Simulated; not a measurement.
# NbC (Fm-3m): electron–phonon coupling and resistivity

Question: is the lattice of NbC (Fm-3m) stable, and if so, what are its coupling constant and resistivity?

Calculated with an electronic-structure code; DFT PBE, scalar-relativistic, plane waves, PAW; PAW set soft_1.

**What experiment says.**

“Superconductivity and Fermi Surface Nesting in the Candidate Dirac Semimetal NbC” (2020, arxiv:2010.14259) reports for NbC, by specific heat, thermal relaxation (single crystal grown from Co flux): Sommerfeld coefficient γ (normal-state coefficient of the superconducting part, from s-wave fit) 3.01 mJ/(mol K²).

**1. The structure**

The structure is cubic, space group Fm-3m (No. 225). The conventional cell has a = 4.469 Å, b = 4.469 Å, c = 4.469 Å, α = 90.00°, β = 90.00°, γ = 90.00°. Nearest to Nb lie 6 C at 2.23 Å. Nearest to C lie 6 Nb at 2.23 Å. Farther neighbours are not listed.

**2. Relaxation**

The structure is brought to rest under this functional.

input.yaml reads:

```yaml
crystal:
  lattice:
    - [0.0, 2.23455, 2.23455]
    - [2.23455, 0.0, 2.23455]
    - [2.23455, 2.23455, 0.0]
  atoms:
    - { symbol: Nb, position: [0.0, 0.0, 0.0] }
    - { symbol: C, position: [0.5, 0.5, 0.5] }
kpoints:
  mp_grid: { grid: [12, 12, 12] }
hamiltonian:
  xc: pbe
  pseudopotentials: { kind: paw, paw: { folder: soft_1 } }
scf:
  occupations: { method: gaussian, width: 0.1 }
output:
  forces: true
  stress: true
  eigenvalues: true
relax:
  adjacent_minimum: "off"
  f_tol: 0.005
  max_steps: 80
  cell: { stress_tol: 0.05 }
```

The run is started by

```bash
$ dft run input.yaml --threads 16 --pin off --max-ram 92160MiB --backend cuda --events-out ev --progress --plain --runs-dir out --max-vram 78GiB
```

Numbers of over 12 decimals in the logs are rounded to 6 here.

The program printed:

```text
Engine: dft, aarch64-unknown-linux-gnu
Pseudopotentials: kind: paw
Pseudopotential: Nb, paw, valence charge 13, recommended cutoff 420 eV (normal), soft_1/Nb.paw
Pseudopotential: C, paw, valence charge 4, recommended cutoff 420 eV (normal), soft_1/C.paw
Functional definition: PBE
  parameter kappa = 0.804
  parameter beta = 0.066725
  exchange = pbe_x(kappa = kappa, mu = beta*pi^2/3)
  correlation = pbe_c(beta = beta)
[...]
Crystal: 2 atoms, lattice volume = 22.315 Å³
Basis set: ecut = 420 eV, 411 PW (Γ), exchange–correlation on 48×48×48 points (8 copies of the dense FFT grid, shifted against one another)
Bands: 13, of which v1, the nominal top of the filled ones, is band 9 counted from 1 (8 counted from 0)
Symmetry: 48 space group operations
Space group: Fm-3m (ITA 225), of the structure as read, at distance tolerance 2.8e-5 Å
k-points: 72 of 1728
Non-local potential: Nb, projectors of the file, l = 0: 3, l = 1: 2, l = 2: 2, l = 3: 1
Non-local potential: C, projectors of the file, l = 0: 2, l = 1: 2, l = 2: 1
PAW form: soft (Blöchl's): semilocal exchange-correlation on the pseudo side does not see the compensation charge
PAW one-centre angular grid: Nb, 590 points (default); XC on 64 Gauss nodes
PAW one-centre angular grid: C, 110 points (default); XC on 64 Gauss nodes
Initial density: superposition of atomic densities (chi_scale 0.1, normalization cell, long waves kept (reshape's long-wave potential 0.00 eV rms))
Initial wavefunctions: pseudopotential atomic-orbital guess
[...]
Functional: x = pbe(κ = 0.804, μ = 0.219515), c = pbe(β = 0.066725)
SCF iter   1: F=—  HF=-4806.629134 eV  |F-HF|=—  |Δ(HF+E_count)|=         —  Δρ=1.67e-1  dr2=9.13e0  ethr=3.10e-3  ⟨swp⟩=5.0  Hψ=4554  notcnv=0
preconditioner: auto → none  [insulator: Δε(μ)=0.097 eV  Ē_g=10.650 eV  σ=0.100 eV  W_gap=0.51  n_scr=8 (ndim 8)  ℏωp=23.6 eV  f_vac=0.000  D(μ)=0.52/eV (n_scr^D=0)  ε∞_Penn≈5.9]
SCF iter   2: F=—  HF=-4804.598789 eV  |F-HF|=—  |Δ(HF+E_count)|=    2.03e0  Δρ=6.17e-2  dr2=1.16e0  ethr=3.10e-3  ⟨swp⟩=2.8  Hψ=2338  notcnv=0
[...]
SCF iter   8: F=-4804.340438 eV  HF=-4804.340438 eV  |F-HF|=3.27e-11  |Δ(HF+E_count)|=   6.11e-9  Δρ=3.80e-7  dr2=4.15e-11  ethr=1.60e-10  ⟨swp⟩=1.9  Hψ=2830  notcnv=0
SCF 1 converged in 8 iterations: F = -4804.340438 eV  dr2 = 4.15e-11
  greatest PAW one-centre occupation: 0.998 electrons in one spin orbital (limit 2), on the Nb atom at site 0 (counted from 0), in its partial waves of l = 0
relax step   1: F+E_penalty+E_count = -4804.34043770 eV  Δ(F+E_penalty+E_count) = +0.000e0 eV  max|allowed force component| = 6.355e-26 eV/Å  Δτ_max = 0.0000 Å  P = +3.345 GPa  Ω = 22.315 Å³  (8 SCF iters, dr2 threshold 1.00e-7 eV, accepted)
[...]
Crystal: 2 atoms, lattice volume = 22.680 Å³
Basis set: ecut = 420 eV, 459 PW (Γ), exchange–correlation on 48×48×48 points (8 copies of the dense FFT grid, shifted against one another)
[...]
iter 1 solved again at ethr=2.81e-5 eV; its pass at ethr=3.10e-3 eV (dr2=4.78e-3 eV) is discarded
SCF iter   1: F=—  HF=-4804.343012 eV  |F-HF|=—  |Δ(HF+E_count)|=         —  Δρ=3.93e-3  dr2=4.59e-3  ethr=2.81e-5  ⟨swp⟩=1.0  Hψ=5360  notcnv=0
preconditioner: auto → none  [metal: Δε(μ)=0.008 eV  Ē_g=9.225 eV  σ=0.100 eV  W_gap=0.04  n_scr=8 (ndim 8)  ℏωp=23.4 eV  f_vac=0.000  D(μ)=1.44/eV (n_scr^D=14)]
SCF iter   2: F=—  HF=-4804.342179 eV  |F-HF|=—  |Δ(HF+E_count)|=   8.33e-4  Δρ=1.59e-3  dr2=7.89e-4  ethr=2.70e-5  ⟨swp⟩=1.2  Hψ=958  notcnv=0
[...]
SCF iter   6: F=-4804.342015 eV  HF=-4804.342015 eV  |F-HF|=1.39e-10  |Δ(HF+E_count)|=   1.88e-9  Δρ=7.69e-7  dr2=1.69e-10  ethr=2.28e-11  ⟨swp⟩=1.8  Hψ=2533  notcnv=0
SCF 2 converged in 6 iterations: F = -4804.342015 eV  dr2 = 1.69e-10
relax step   2: F+E_penalty+E_count = -4804.34201525 eV  Δ(F+E_penalty+E_count) = -1.578e-3 eV  max|allowed force component| = 2.068e-25 eV/Å  Δτ_max = 0.0000 Å  P = -1.592 GPa  Ω = 22.680 Å³  energy of the carried Pulay correction = -3.380e-4 eV  (6 SCF iters, dr2 threshold 2.00e-7 eV, accepted)
[...]
Crystal: 2 atoms, lattice volume = 22.561 Å³
[...]
iter 1 solved again at ethr=2.91e-6 eV; its pass at ethr=3.10e-3 eV (dr2=4.94e-4 eV) is discarded
[...]
SCF iter   6: F=-4804.342728 eV  HF=-4804.342728 eV  |F-HF|=1.18e-11  |Δ(HF+E_count)|=  2.35e-10  Δρ=2.24e-7  dr2=1.42e-11  ethr=2.00e-12  ⟨swp⟩=1.0  Hψ=2496  notcnv=0
SCF 3 converged in 6 iterations: F = -4804.342728 eV  dr2 = 1.42e-11
relax step   3: F+E_penalty+E_count = -4804.34272804 eV  Δ(F+E_penalty+E_count) = -7.128e-4 eV  max|allowed force component| = 1.163e-25 eV/Å  Δτ_max = 0.0000 Å  P = -0.028 GPa  Ω = 22.561 Å³  energy of the carried Pulay correction = -2.284e-4 eV  (6 SCF iters, dr2 threshold 2.00e-7 eV, accepted)
[...]
iter 1 solved again at ethr=3.43e-8 eV; its pass at ethr=3.10e-3 eV (dr2=5.82e-6 eV) is discarded
SCF iter   1: F=—  HF=-4804.342931 eV  |F-HF|=—  |Δ(HF+E_count)|=         —  Δρ=7.13e-5  dr2=4.94e-8  ethr=3.43e-8  ⟨swp⟩=3.0  Hψ=7377  notcnv=0
[...]
SCF iter   2: F=—  HF=-4804.342958 eV  |F-HF|=—  |Δ(HF+E_count)|=   2.71e-5  Δρ=3.56e-5  dr2=1.10e-8  ethr=2.90e-10  ⟨swp⟩=2.5  Hψ=1435  notcnv=0
SCF iter   3: F=—  HF=-4804.342959 eV  |F-HF|=—  |Δ(HF+E_count)|=   6.28e-7  Δρ=1.49e-6  dr2=7.57e-11  ethr=6.44e-11  ⟨swp⟩=2.1  Hψ=1256  notcnv=0
iter 4 did not close the SCF: its close was put off for the readings that it lacked (scf_convergence_deferred on its scf_iter line)
[...]
iter 7 did not close the SCF: its close was put off for the readings that it lacked (scf_convergence_deferred on its scf_iter line)
SCF iter   7: F=-4804.342959 eV  HF=-4804.342959 eV  |F-HF|=9.09e-13  |Δ(HF+E_count)|=    0.00e0  Δρ=7.14e-10  dr2=1.31e-16  ethr=1.00e-12  ⟨swp⟩=1.0  Hψ=936  notcnv=0
SCF iter   8: F=-4804.342959 eV  HF=-4804.342959 eV  |F-HF|=9.09e-13  |Δ(HF+E_count)|=  9.09e-13  Δρ=2.74e-10  dr2=2.05e-17  ethr=1.00e-12  ⟨swp⟩=1.7  Hψ=2242  notcnv=0
SCF 4 converged in 8 iterations: F = -4804.342959 eV  dr2 = 2.05e-17
relax step   4: F+E_penalty+E_count = -4804.34295871 eV  Δ(F+E_penalty+E_count) = -2.307e-4 eV  max|allowed force component| = 2.587e-28 eV/Å  Δτ_max = 0.0000 Å  P = -0.015 GPa  Ω = 22.561 Å³  stress off target by 1.47e-2 GPa  SCF on the basis re-selected at this cell (its energy is not comparable with the rows above)  (8 SCF iters)
basis re-selected at this cell: Δ(F+E_penalty+E_count) = -2.307e-4 eV, ΔP = +0.013 GPa vs the last step (what re-selecting the basis moved, of the pressure what is left beyond the Pulay correction that the steps carried, after the strain that the cell walked since its last selection, with what the two solves' SCF thresholds leave and, on support functions, any second-order correction that the steps lacked; it is no m [...]
SCF converged after 8 iterations
Free energy (F): -4804.342959 eV
Harris-Foulkes:  -4804.342959 eV  (|F-HF|=9.09e-13)
Internal energy: -4804.335897 eV  (E = F + TS)
E sigma→0 (E₀):  -4804.339428 eV
Entropy (-TS):   -0.007062 eV (-3.531 meV/atom)
Fermi energy:    18.620782 eV
--- Per-component energies (eV) ---
  E_band       = -36.165337
  E_kinetic    = 459.622384
  E_local      = -654.988840  (includes V_loc(G=0)·N_el)
  E_nonlocal   = 115.511827
  E_hartree    = 213.921010
  E_xc         = -214.038481
  E_vxc        = -260.393574  (∫ρ·V_xc dr)
  E_paw        = -3180.956707  (= ΣΔE_a)
  E_vpaw       = -123.759206  (= ΣTr[D̂ρ^β])
  E_aug_tail   = 0.000052  (compensation charges beyond the density's cutoff)
  E_ewald      = -1543.407141
  E_smearing   = -0.007062  (= −TS)
  E_closure    = -0.000000  (closes the sum)
  Σ components = -4804.342959   (vs F -4804.342959, Δ=0.00e0)
--- Forces (eV/Å), atoms counted from 1 ---
  atom   1  Nb     0.00000000     0.00000000    -0.00000000
  atom   2  C      0.00000000     0.00000000     0.00000000
  max |Σ_I F_I| component: 6.27e-28 eV/Å
--- Stress (GPa, compression-positive) ---
       -0.014713      -0.000000      -0.000000
       -0.000000      -0.014713      -0.000000
       -0.000000      -0.000000      -0.014713
  P = ⅓ Tr σ = -0.0147 GPa (-0.147 kbar)
--- Band table (eV; the first three rows and the last of 72) ---
  k-point 0: bands = [... 5 lower, 17.3023, 17.3023, 17.3023, 18.3743, 18.3743, 18.3743, 18.9396, 18.9396]
  k-point 1: bands = [... 5 lower, 16.5704, 16.9088, 16.9088, 17.7630, 17.7630, 18.7685, 20.2867, 20.2867]
  k-point 2: bands = [... 5 lower, 15.3021, 15.7851, 15.7851, 18.1271, 18.1271, 19.2389, 22.0365, 22.0365]
  k-point 71: bands = [... 5 lower, 13.9981, 14.2382, 14.2382, 20.1082, 20.1082, 21.7774, 23.7146, 23.8773]
--- Relaxed structure (3 steps of the walk, 3 accepted, 1 SCFs on fresh bases) ---
  F+E_penalty+E_count = -4804.34295871 eV   max|allowed force component| = 2.587e-28 eV/Å   (the final SCF, on the basis selected at the relaxed cell)
  cell:  # Å, volume = 22.5608 Å³
    - [0, 2.242719, 2.242719]
    - [2.242719, 0, 2.242719]
    - [2.242719, 2.242719, 0]
  atoms:
    - { symbol: Nb, position: [0, 0, 0] }
    - { symbol: C, position: [0.5, 0.5, 0.5] }
```

Wall time 2.1 s (1 × NVIDIA GB200 with 16 threads of Arm Neoverse V2, shared host); peak memory 1 GiB; 6 s of CPU time.

Relaxation path:

```csv
step,energy less that of the first step (eV),largest force component (eV/Å),pressure (GPa),volume (Å³)
1,0.0000,0.0000,3.35,22.32
2,-0.0016,0.0000,-1.59,22.68
3,-0.0023,0.0000,-0.03,22.56
4*,-0.0025,0.0000,-0.01,22.56
```

Relaxation steps marked * repeat the geometry before them on a plane-wave basis chosen anew for their cell, so energy and pressure can jump there.

The run keeps the 48 symmetry operations that it works with, so distortions that break them were not tested.

```csv
"conventional cell, symmetrised",before,after,change
a (Å),4.469,4.485,+0.4 %
b (Å),4.469,4.485,+0.4 %
c (Å),4.469,4.485,+0.4 %
volume (Å³/atom),11.16,11.28,+1.1 %
```

The relaxed structure:

```xyz
2
Lattice="0.0000 2.2427 2.2427 2.2427 0.0000 2.2427 2.2427 2.2427 0.0000" Properties=species:S:1:pos:R:3 pbc="T T T"
Nb    0.0000    0.0000    0.0000
C     2.2427    2.2427    2.2427
```

Numbers from this step:

```yaml
pressure: -0.01471 GPa
volume_per_atom: 11.28 Å³/atom
metallic_on_mesh: yes
gap_on_the_k_mesh: 0 eV
```

The largest force is now zero by symmetry and the largest stress component 0.015 GPa, small enough for phonons.

**3. Coupling and resistivity: q 3×3×3, k 9×9×9, scattering 12×12×12**

Phonons, couplings and the Boltzmann equation in one run.

input.yaml reads:

```yaml
crystal:
  lattice:
    - [0.0, 2.2427192543, 2.2427192543]
    - [2.2427192543, 0.0, 2.2427192543]
    - [2.2427192543, 2.2427192543, 0.0]
  atoms:
    - { symbol: Nb, position: [0.0, 0.0, 0.0] }
    - { symbol: C, position: [0.5, 0.5, 0.5] }
kpoints:
  mp_grid: { grid: [9, 9, 9] }
hamiltonian:
  xc: pbe
  pseudopotentials: { kind: paw, paw: { folder: soft_1 } }
scf:
  occupations: { method: methfessel_paxton, width: 0.2 }
output:
  eigenvalues: true
phonons:
  method: dfpt
  qmesh: [3, 3, 3]
  temperatures: { t_max: 1000, t_step: 50 }
  qpath:
    path:
      - [[0.0, 0.0, 0.0], [0.5, 0.0, 0.5], [0.625, 0.25, 0.625]]
      - [[0.375, 0.375, 0.75], [0.0, 0.0, 0.0], [0.5, 0.5, 0.5], [0.5, 0.25, 0.75], [0.5, 0.0, 0.5]]
    npoints: 6
  electrical_resistivity:
    mesh: [12, 12, 12]
    temperatures: [20.0, 50.0, 80.0, 100.0, 150.0, 200.0, 273.0, 300.0, 400.0, 500.0, 600.0, 800.0]
  superconductivity: { mesh: [12, 12, 12] }
```

The program printed:

```text
[...]
Crystal: 2 atoms, lattice volume = 22.561 Å³
Basis set: ecut = 420 eV, 459 PW (Γ), exchange–correlation on 48×48×48 points (8 copies of the dense FFT grid, shifted against one another)
Bands: 13, of which v1, the nominal top of the filled ones, is band 9 counted from 1 (8 counted from 0)
Symmetry: 48 space group operations
k-points: 35 of 729
[...]
SCF iter   1: F=—  HF=-4806.629772 eV  |F-HF|=—  |Δ(HF+E_count)|=         —  Δρ=1.65e-1  dr2=9.09e0  ethr=3.10e-3  ⟨swp⟩=5.1  Hψ=4995  notcnv=0
automatic band count: the SCF goes on with 17 bands, as 13 were too few: they end inside the smearing window of the response
[...]
SCF iter   2: F=—  HF=-4804.747866 eV  |F-HF|=—  |Δ(HF+E_count)|=    1.88e0  S|Δr|=    0.00e0  Δρ=7.57e-2  dr2=1.84e0  ethr=3.10e-3  ⟨swp⟩=2.9  Hψ=1306  notcnv=0  defer=104
[...]
SCF iter   9: F=-4804.338232 eV  HF=-4804.338232 eV  |F-HF|=1.82e-12  |Δ(HF+E_count)|=  2.20e-10  S|Δr|=    0.00e0  Δρ=6.63e-8  dr2=1.22e-12  ethr=1.00e-12  ⟨swp⟩=6.6  Hψ=2779  notcnv=0
SCF 1 converged in 9 iterations: F = -4804.338232 eV  dr2 = 1.22e-12
[...]
phonons: the bands overlap, so this run is a metal and interpolates without the dipole-dipole term. If the crystal is really an insulator or semiconductor, its LO-TO splitting is missing
[...]
NSCF: frozen V_eff on 35 k-points, pencils in batches of 32, up to order 68
[...]
NSCF: frozen V_eff on 35 k-points
[...]
DFPT response loops at q = (0, 0, 0) (fractional): preconditioner auto → Kerker (q_TF=auto, 2.603 Å⁻¹) (partly filled bands, converged f_vac=0.000); β = 1.00, the filter's whole step (`scf.mixing.beta` (0.50) is not read by the response loops under this deck's `scf.mixing.preconditioner`; to damp them name `kerker` or `kerker_dos`, under which they read `scf.mixing.beta`, and type it under 1.00, their step now; both keys bind the ground state too); Anderson in place of MSR1; while a model of the screening serves, it and β = 1 on shorter waves in the place of filter and β
[...]
Bands: 17, of which v1, the nominal top of the filled ones, is band 9 counted from 1 (8 counted from 0)
[...]
SCF iter   1: F=—  HF=-4806.629772 eV  |F-HF|=—  |Δ(HF+E_count)|=         —  Δρ=1.65e-1  dr2=9.09e0  ethr=3.10e-3  ⟨swp⟩=5.1  Hψ=2811  notcnv=0
[...]
SCF 2 converged in 9 iterations: F = -4804.338232 eV  dr2 = 1.24e-12
[...]
SCF converged after 9 iterations
[...]
mean free path at 100 K (of a tensor a third of its trace): 23.3 nm by what each carries, 19.7 by the Fermi surface alone
  Hall coefficient in a weak field at 100 K (a third of the trace): (none: it, or that of a finer mesh, parts from a neighbouring mesh's by over half of the finer one's) (as a tensor it moves by 113.1 % between the two finest meshes); by each state's relaxation time: -6.986e-11 m³/C; by a constant relaxation time: -8.715e-11 m³/C
[...]
the resistivity times a path that all electrons share, by the Fermi surface of the deck's mesh alone (a third of the trace): 7.322e-16 Ω·m²
  not converged in the mesh (λ; λ_tr; the resistivity at 20 K by 17.01 %; the resistivity at 50 K by 5.67 %; the resistivity at 80 K by 5.50 %; the resistivity at 100 K by 5.41 %; the resistivity at 150 K by 5.24 %; the resistivity at 200 K by 5.00 %; the resistivity at 273 K by 4.72 %; the resistivity at 300 K by 4.65 %; the resistivity at 400 K by 4.61 %; the resistivity at 500 K by 4.80 %; the resistivity at 600 K [...]
  vibrations of 27 cells: unjudged by the run; compare a larger repeat
  the changes of the potential over all sites missed a rigid shift's by 0.00 % (the site terms' by 0.00 %)
  at the force constants' own smearing the fine mesh and the k-points of their solves give squared frequencies that differ by 80.0 % of the larger at the most, at (0, 0.3333, 0.3333)
--- Superconductivity: potentials and phonons of a 3×3×3 supercell ---
           mesh         λ    ħω_log (meV)  μ* declared at (meV)
       12×12×12    0.8514          26.544               38.159
          6×6×6    0.7294          26.369               37.576
          3×3×3    0.6074          25.165               35.122
  λ by the species' shares of the modes' patterns: Nb 0.6560, C 0.1953
  with the Fermi level up to 79.7 meV (the hardest mode) off, states and modes as they are: density of states 0.3560 to 0.3874 /eV of one spin and cell, λ 0.8279 to 0.8832
  transition temperature on the deck's mesh (K), isotropic and anisotropic, restricted to the Fermi surface (FSR) and over the full bandwidth (FBW), and the last with the density of states resolved in a narrower window:
        μ*   McMillan   Allen–Dynes      iso. FSR      iso. FBW    aniso. FSR    aniso. FBW  narrow window
      0.08     18.305        19.478        17.868        17.898        18.324        18.325         18.330
      0.10     16.308        17.249        15.536        15.558        15.989        15.988         15.992
      0.12     14.377        15.128        13.376        13.392        13.825        13.821         13.825
      0.13     13.439        14.109        12.361        12.375        12.807        12.803         12.806
      0.14     12.521        13.119        11.391        11.403        11.832        11.828         11.832
      0.16     10.755        11.226         9.584         9.593        10.015        10.012         10.014
      0.20      7.539         7.821         6.511         6.516         6.910         6.909          6.910
  isotope coefficients −∂ln Tc/∂ln M under μ* = 0.13, the force constants as they are, of the isotropic transitions restricted to the Fermi surface and over the full bandwidth: Nb 0.426 and 0.427, C 0.006 and 0.006
  gaps at the Fermi level over the full bandwidth under μ* = 0.1, 3.997 K: 1.734 to 3.025 meV
[...]
not converged in the mesh (λ, the transition temperature): between neighbouring meshes, the two finest first, λ moves by 14.32 % and 16.73 % and the anisotropic transition temperature over the full bandwidth at μ* = 0.13 by 31.22 % and 41.80 %; converged means that the two finest part by at most 2.00 % and 5.00 %
  vibrations of 27 cells: unjudged by the run; compare a larger repeat
[...]
```

It took 11 s on 1 × NVIDIA GB200 with 16 threads; peak memory 2.1 GiB.

In the SCF lines HF is the Harris–Foulkes energy and dr2 the Hartree energy of the density residual, in eV; the loop may stop once dr2 is under the threshold and the program's other checks hold. Hψ counts applications of the Hamiltonian.

Numbers from this step:

- zero-point energy: 0.1341 eV/cell
- share of imaginary modes in the plain interpolation between solved wavevectors: 0
- highest frequency, solved or plainly interpolated: 663.9 cm⁻¹
- Debye temperature (second moment): 766 K
- resistivity at 300 K: 20.8 μΩ cm
- coupling constant λ: 0.8514
- density of states at the Fermi level: 0.3688 states/eV a spin and cell
- log mean phonon energy ħω_log: 26.54 meV
- transport coupling constant λ_tr: 1.109, 1.109, 1.109 (xx, yy, zz)
- Drude plasma energy: 7.334, 7.334, 7.334 eV (xx, yy, zz)
- resistivity times mean free path: 7.322, 7.322, 7.322 × 10⁻¹⁶ Ω m² (xx, yy, zz)
- second-moment phonon energy ħω₂: 38.16 meV
- coupling λ by branch: 0.283, 0.213, 0.163, 0.0651, 0.0574, 0.0697 (branches by rank of frequency)

Some points of the scattering mesh along the symmetry lines, up to three branches each (those of largest λ), at most 39 rows; the frequencies are those of the scattering step, which can differ from the solved and plainly interpolated ones; single rows converge slowly. Mode couplings:

```csv
q1,q2,q3,branch,ħω (meV),λ_q,half width (meV)
0.1667,0,0.1667,1,13.95,0.0599,0.0135
0.1667,0,0.1667,3,20.93,0.154,0.0781
0.1667,0,0.1667,6,73.69,0.0735,0.462
0.4167,0,0.4167,1,24.44,0.0774,0.0536
0.4167,0,0.4167,2,24.44,0.0774,0.0536
0.4167,0,0.4167,3,27.14,0.0777,0.0663
0.5833,0.1667,0.5833,1,24.07,0.124,0.083
0.5833,0.1667,0.5833,2,26.33,0.115,0.0928
0.5833,0.1667,0.5833,6,69.9,0.0706,0.4
0.25,0.25,0.25,1,17.02,0.0743,0.0249
0.25,0.25,0.25,2,17.02,0.0743,0.0249
0.25,0.25,0.25,4,68.16,0.068,0.366
0.4167,0.4167,0.4167,1,15.7,0.34,0.097
0.4167,0.4167,0.4167,2,15.7,0.34,0.097
0.4167,0.4167,0.4167,3,25.63,0.425,0.323
0.5,0.4167,0.5833,1,14.51,0.618,0.151
0.5,0.4167,0.5833,2,19.18,0.217,0.0925
0.5,0.4167,0.5833,3,23.74,0.536,0.35
0.5,0.1667,0.6667,1,22.86,0.296,0.179
0.5,0.1667,0.6667,2,26.57,0.0732,0.0599
0.5,0.1667,0.6667,4,66.37,0.0724,0.37
0.5,0,0.5,1,24.72,0.0954,0.0676
0.5,0,0.5,2,24.72,0.0954,0.0676
0.5,0,0.5,4,66.34,0.056,0.286
```

The run reports squared frequencies that differ by up to 80 % between the solve mesh and the fine mesh. By its own test the run is not converged in the mesh. λ = 0.851 and 20.8 μΩ cm at 300 K. By the run's own test λ moves by 14 % between its two finest scattering meshes.

[end of part 1 of 3]

[Logs are printed without paths, hosts, clocks, repeated set-up lines and the standing remarks that a program may print on its own settings, such as how far it seeks lower states.]

[Hosts, paths, dates, database ids (printed as entryN), source tags and the programs' standing remarks are cut or masked in the printed files.]
